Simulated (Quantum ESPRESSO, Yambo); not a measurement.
Planning a run of Yambo 5.3.0 on GeS (Pnma). The input:

```
optics
bss
bse
em1s
dipoles
rim_cut
RandQpts= 1000000
RandGvec= 1 RL
Chimod= "HARTREE"
BSKmod= "SEX"
BSEmod= "resonant"
BSSmod= "d"
BSENGexx= 20 Ry
BSENGBlk= 4 Ry
% BSEQptR
 1 | 1 |
%
% BSEBands
 54 | 60 |
%
% BEnRange
 0 | 4 | eV
%
% BDmRange
 0.1 | 0.1 | eV
%
BEnSteps= 81
% BLongDir
 1 | 0 | 0 |
%
% BndsRnXs
 37 | 94 |
%
NGsBlkXs= 4 Ry
% LongDrXs
 1 | 1 | 1 |
%
% KfnQP_E
 0.481 | 1.0 | 1.0 |
%
WRbsWF
FFTGvecs= 52 Ry
```

```sh
OMP_NUM_THREADS=2 mpirun -n 4 yambo -F bse15.in -J bse15 -C bse15 > bse15.log
```

The stored states that it reads are on a 4×8×8 mesh. The structure is orthorhombic, space group Pnma (No. 62). The conventional cell has a = 10.481 Å, b = 3.646 Å, c = 4.299 Å, α = 90.00°, β = 90.00°, γ = 90.00°. Nearest to Ge lie 3 S at 2.44 to 2.45 Å. Nearest to S lie 3 Ge at 2.44 to 2.45 Å. Farther neighbours and most contacts between anions are not listed.

Q: How long will it take on 4 MPI ranks of AMD EPYC 7R43, shared host, and how much memory?

It took 19 min; on shared hardware allow 9.6 min to 38 min. Peak host memory was 5.8 GiB.

The kernel grows as the square of the matrix size, and full diagonalisation as its cube.

[Paths, hosts, dates, memory and timing lines, banners, echoed tables and standing remarks are left out of the program output.]

[Logs are printed without paths, hosts, clocks, repeated set-up lines and the standing remarks that a program may print on its own settings, such as how far it seeks lower states.]

[Runs of the session that timed out or met a known fault of the program may be left out.]

[Hosts, paths, dates, database ids (printed as entryN), source tags and the programs' standing remarks are cut or masked in the printed files.]

[This study's Quantum ESPRESSO runs used version 7.5.]
